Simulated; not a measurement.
# V_B in BP (F-43m), charge −2, part 2 of 2

One charge state (−2) of a vacancy in BP (F-43m), run in a cell of 54 host atoms with 1 B taken out.

Plane-wave PAW DFT, r2SCAN; relaxation and single points of a defect supercell at fixed charge in a uniform background.

So far: Starting point; Relaxing the atoms, r2SCAN.

**3. Levels and charges at this geometry**

Level of this step: plane-wave PAW DFT, r2SCAN; single point of a charged defect supercell on the structure relaxed with r2SCAN; PAW set soft_1.

This run also reports how far each state near the gap is spread, and the spin density at the nuclei.

The input, qm2_M1.point/input.yaml:

```yaml
crystal:
  checkpoint: "../qm2_M1.relax.run"
  host: checkpoint
total_charge: -2
basis:
  ecutwfc: 500
  xc_grid: 2
hamiltonian:
  xc: r2scan
  pseudopotentials: { kind: paw, paw: { folder: soft_1 } }
kpoints:
  mp_grid: { grid: [2, 2, 2], shift: [0.5, 0.5, 0.5] }
magnetization:
  spin_polarized: true
  initial_magnetization: 1
  spin_locking: { lock_magnetization: hard }
scf:
  occupations: { method: fixed }
  max_iter: 80
output:
  forces: true
  eigenvalues: true
  charged_corrections:
    epsilon: 9.31
    static_epsilon: 9.42
    defect_position: [0.666667, 0.333333, 0.666667]
  eigenstates: { localisation: true }
  populations: true
  efg: {}
checkpoint:
  read: "../qm2_M1.relax.run"
  write: "../qm2_M1.point.run"
  compress: false
  write_wavefunctions: false
  write_every: 100000
```

Command:

```console
> dft run input.yaml --threads 4 --pin off --max-ram 7536MiB --backend cpu --events-out ev --progress --plain --runs-dir out
```

Numbers of over 12 decimals in the logs are rounded to 6 here.

Output:

```text
[...]
crystal.checkpoint: the structure is that of <dir>, a `relax` run, at its step 11: its result, under r2scan at a charge of -2 e; 53 atoms read, 0 with a starting moment; crystal.structure_sha256 for this input is
[...]
Crystal: 53 atoms, lattice volume = 602.196 Å³
Basis set: ecut = 500 eV, 15353 PW (Γ), exchange–correlation on 144×144×144 points (8 copies of the dense FFT grid, shifted against one another)
Bands: 161, of which v1, the nominal top of the filled ones, is band 108 counted from 1 (107 counted from 0)
Symmetry: 1 space group operations
[...]
k-points: 4 of 8 (time reversal used)
[...]
Stability of the state it starts from, as read at its close in the collinear treatment: not read, because the mixer in use, unlike msr1, does not test its closes by its own steps (another_mixer); its run was given moments
Starting moments: Σ|m| = 1 μB on 53 of 53 sites; this step starts from the density that it was given
[...]
SCF iter   1: F=—  HF=-24568.665679 eV  |F-HF|=—  |Δ(HF+E_count)|=         —  Δρ=4.34e-7 (↑4.29e-7 ↓4.34e-7)  dr2=3.10e-9  dr2_τ=1.31e-11  dr2_m=3.66e-12  M=1.000 μB ∫|m|=1.091 μB  β_m=1.20  ethr=4.60e-12  ⟨swp⟩=3.5  Hψ=3046  notcnv=0
[...]
SCF iter   2: F=-24568.665679 eV  HF=-24568.665679 eV  |F-HF|=1.28e-9  |Δ(HF+E_count)|=  9.50e-10  Δρ=3.36e-7 (↑3.31e-7 ↓3.36e-7)  dr2=1.87e-9  dr2_τ=7.60e-12  dr2_m=2.00e-12  M=1.000 μB ∫|m|=1.091 μB  ethr=1.44e-12  ⟨swp⟩=2.0  Hψ=1964  notcnv=0
SCF 1 converged in 2 iterations: F = -24568.665679 eV  dr2 = 1.87e-9
[...]
this state was not tested for a lower state beside it, because the mixer in use, unlike msr1, does not test its closes by its own steps (another_mixer; see scf.mixing.algorithm and scf.lower_state_search)
SCF converged after 2 iterations
Magnetization: 1.0000 μB (108.0000 up, 107.0000 down)
Absolute magnetization: 1.0934 μB (∫|ρ↑−ρ↓|, with the PAW one-centre terms)
[...]
Per-site moments (μB) at R_I (Å): [(5.868998940404903e-5, 0.799531), (0.012962, 0.796989), (0.00040453, 0.799445), [... 50 left out ...]
Free energy (F): -24568.665679 eV
[...]
Internal energy: -24568.665679 eV  (E = F + TS)
E sigma→0 (E₀):  -24568.665679 eV
Fermi energy:    10.746292 (↑ 10.437517, ↓ 10.746292) eV
[...]
--- Forces (eV/Å), atoms counted from 1 ---
  atom   1  B      0.00050721    -0.00034041     0.00007451
  atom   2  P     -0.00435570     0.00728008    -0.00048828
  [... 2 atoms left out ...]
  atom   5  B      0.00159866    -0.00174065    -0.00137360
  [... 3 atoms left out ...]
  atom   9  B      0.00197217    -0.00404008    -0.00500002
  [... 1 atom left out ...]
  atom  11  B      0.00060180    -0.00022790    -0.00103296
  [... 10 atoms left out ...]
  atom  22  P      0.00095985     0.00069344    -0.00143931
  [... 1 atom left out ...]
  atom  24  P     -0.00808084     0.01050993    -0.00443648
  atom  25  B     -0.00068222     0.00071949     0.00022919
  [... 2 atoms left out ...]
  atom  28  P     -0.00675131    -0.00043224     0.00663833
  [... 8 atoms left out ...]
  atom  37  B      0.00334982    -0.00029229     0.00283863
  [... 2 atoms left out ...]
  atom  40  P      0.00677029     0.00332936    -0.00250211
  [... 9 atoms left out ...]
  atom  50  B      0.00508864    -0.00257975     0.00268011
  [... 3 atoms left out ...]
  max |Σ_I F_I| component: 2.45e-3 eV/Å
--- PAW observables at the nuclei: V_zz in 10²¹ V/m², potentials from the cell's mean, atoms counted from 1 ---
  [... 8 lines on atoms farther from the defect left out ...]
  atom   5  B  V_zz =    -0.266402   η = 0.2645   by run symmetry: allowed
            electrostatic potential = -326.637187 V   contact ρ = 485.157092 e/Å³   contact ρ_s (e/Å³): all electrons +0.012774, valence +0.026536
  [... 6 lines on atoms farther from the defect left out ...]
  atom   9  B  V_zz =    -0.268054   η = 0.2772   by run symmetry: allowed
[...]
atom  11  B  V_zz =    -0.319227   η = 0.5673   by run symmetry: allowed
[...]
atom  22  P  V_zz =    -7.836124   η = 0.0112   by run symmetry: allowed
[...]
atom  24  P  V_zz =    -3.316340   η = 0.2508   by run symmetry: allowed
[...]
atom  25  B  V_zz =    -0.280594   η = 0.1668   by run symmetry: allowed
[...]
atom  28  P  V_zz =    -3.263440   η = 0.2499   by run symmetry: allowed
[...]
atom  37  B  V_zz =    -0.238091   η = 0.5216   by run symmetry: allowed
[...]
atom  40  P  V_zz =    -4.992816   η = 0.0497   by run symmetry: allowed
[...]
atom  50  B  V_zz =    -0.239861   η = 0.5285   by run symmetry: allowed
[...]
--- Charged-cell corrections in eV (Makov–Payne, q = -2.000 e, ε = 9.310 of the electrons, 9.420 with the ions) ---
[...]
E_corr1          = +1.058016  (monopole, q²α_M/2εL)
  F Makov-Payne    = n/a  (the rows are of the electrons' constant alone; dft place-levels tells what screens the charge)
[...]
--- Band table (eV; the first three rows and the last of 8) ---
[...]
[... further k-points left out ...]
--- Löwdin populations: 53 sites ---
  site symbol       q [e]    m [muB]
     0      B      3.6878    -0.0002
     1      P      4.2839     0.0229
  [... 2 atoms left out ...]
     4      B      3.6813     0.0180
  [... 3 atoms left out ...]
     8      B      3.6818     0.0176
  [... 1 atom left out ...]
    10      B      3.6935    -0.0007
  [... 10 atoms left out ...]
    21      P      4.7320     0.0042
  [... 1 atom left out ...]
    23      P      4.6030     0.2562
    24      B      3.6853     0.0113
  [... 2 atoms left out ...]
    27      P      4.6015     0.2587
  [... 8 atoms left out ...]
    36      B      3.6747     0.0269
  [... 2 atoms left out ...]
    39      P      4.6467     0.1733
  [... 9 atoms left out ...]
    49      B      3.6748     0.0267
  [... 3 atoms left out ...]
  spilling = 0.008928 (of n_electrons = 215.000000)
```

Elapsed: 54 s, on 4 threads of Arm Neoverse V1, shared host; peak memory 2.8 GiB; 3.5 min of CPU time.

States next to the filling edge at the first k-point, on the run's own zero (eigenstates.tsv). The participation number counts the atoms that a state is spread over, of 53; bands count from 0.

```csv
spin,band,energy (eV),occupation,participation,largest share on,share
down,101,8.394,1.00,40.0,P22,0.05
down,102,8.410,1.00,46.9,P47,0.03
down,103,9.099,1.00,44.4,P40,0.04
down,104,9.113,1.00,44.8,P28,0.03
down,105,10.082,1.00,7.0,P22,0.35
down,106,10.746,1.00,8.7,P40,0.30
down,107,10.873,0.00,9.4,P28,0.22
down,108,11.482,0.00,51.0,P40,0.03
down,109,11.505,0.00,50.4,P24,0.03
down,110,11.523,0.00,49.6,P14,0.03
down,111,11.803,0.00,47.1,B31,0.03
up,102,8.395,1.00,46.4,P47,0.03
up,103,9.038,1.00,41.9,P28,0.05
up,104,9.046,1.00,42.2,P40,0.06
up,105,9.996,1.00,6.8,P22,0.35
up,106,10.404,1.00,9.7,P28,0.21
up,107,10.438,1.00,8.8,P40,0.30
up,108,11.460,0.00,51.4,P49,0.03
up,109,11.466,0.00,51.2,P18,0.03
up,110,11.504,0.00,49.7,P14,0.03
up,111,11.794,0.00,47.4,P49,0.03
up,112,11.797,0.00,47.1,P18,0.03
```

Löwdin populations of the atoms near the centre, and their excess over far atoms of the same element, which can also hold differences between inequivalent host sites (the log counts sites from 0):

```csv
atom,distance from the centre (Å),electrons,excess
P22,1.84,4.732,0.445
P24,1.85,4.603,0.316
P28,1.85,4.601,0.314
P40,1.85,4.647,0.360
B37,3.12,3.675,-0.016
B50,3.12,3.675,-0.015
B11,3.14,3.694,0.003
B5,3.14,3.681,-0.009
```

The largest moments in the atoms' spheres: P28 0.09, P24 0.09, P40 0.06, B37 0.02, B50 0.02, P32 0.02 μB.

Isotropic hyperfine couplings from the contact spin densities (Fermi contact term with core polarisation, no dipolar part), the largest:

```csv
atom,isotope,distance from the centre (Å),contact spin density (e/Å³),A (MHz)
P28,31P,1.85,1.92,515.9
P24,31P,1.85,1.90,510.8
P40,31P,1.85,1.14,305.5
P32,31P,4.87,0.0848,22.8
P2,31P,4.87,0.0799,21.4
P16,31P,4.86,0.0795,21.3
P4,31P,4.86,0.0759,20.4
P34,31P,4.87,0.0741,19.9
P20,31P,4.87,0.0733,19.7
P22,31P,1.84,-0.0409,-11.0
```

From the caveats of place-levels on the r2SCAN run of this state at a 2×2×2 shifted mesh, each cut to its opening words:

- charge −2 (1 μB): it parts from the run at its places by a charge that spreads by about 1.4 Å along one vector (1.3 Å or more is wide), by its potential at epsilon 9.31, taken [...]
- charge −2 (1 μB): a band-filling correction moves a carrier to the host's band edge, which changes its energy by -0.070 eV
- charge −2 (1 μB): its alignment with the host at atomic sites is doubtful: the mean over the far sites moves by +0.1788 eV from their farther parts to their nearer, more than [...]
- charge −2 (1 μB): filled levels lie above empty ones at the fixed electron count
- charge −2 (1 μB): flagged: stability check not made

**4. Summary of results**

| Quantity | Value |
| --- | --- |
| charge | −2 |
| total moment | 1.00 μB, locked in the input |
| energy gained in the first finished relaxation of this state as set up | 1.59 eV, from the randomly displaced start |
| largest displacement from the ideal sites | 0.10 Å |
| atoms nearest to the centre | P 1.84, P 1.85, P 1.85, P 1.85, B 3.12, B 3.12, B 3.14, B 3.14, B 3.14, B 3.14, B 3.14, B 3.15, B 3.15, B 3.15 Å |
| states at the filling edge | highest filled above lowest empty |

**Reading.** At charge −2 the cell relaxes by 1.59 eV from its start (a figure that depends in part on that start) in its first finished relaxation; after the last one (r2SCAN) atoms stand up to 0.10 Å from the ideal sites. place-levels (r2SCAN) holds charge −2 at 1 μB, and puts (−1/−2) at 1.39 eV (with band filling) (no change of the lowest state) and (−2/−3) at 1.35 eV (with band filling) (no change of the lowest state) above the valence top, with a gap of 1.34 eV. The energy fell by 1.588 eV from the randomly displaced start; against the sites as typed, P22 ends farthest off, by 0.10 Å, once the mean shift is taken out. Against a neutral run at the same places, place-levels reads the difference in charge as wide (1.39 Å where it is widest against the cell, wide from 1.34 Å); the carrier so read can be that of either run. Under r2SCAN at a 2×2×2 shifted mesh, the highest filled level lies above the lowest empty one, over k-points or spin channels, which fixed occupations don't describe. Under r2SCAN at a 2×2×2 shifted mesh, the place-levels run that reads this state adds a band-filling term of -0.07 eV, which it does where it finds carriers beyond a band edge of the host. Under r2SCAN the spin or a carrier reads as spread out; as far as it is, those hyperfine couplings shrink as the cell grows and aren't those of a centre alone. Limits: r2SCAN makes the gap too small and tends to spread out bound carriers.

[Logs are printed without paths, hosts, clocks, repeated set-up lines and the standing remarks that a program may print on its own settings, such as how far it seeks lower states.]

[Hosts, paths, dates, database ids (printed as entryN), source tags and the programs' standing remarks are cut or masked in the printed files.]

[A defect's name tells the site on which it was built; relaxed atoms can leave that site.]

[For some hosts the program warned that the k-mesh of the response run may be too coarse for force constants and the static dielectric constant; such warnings are not shown here.]
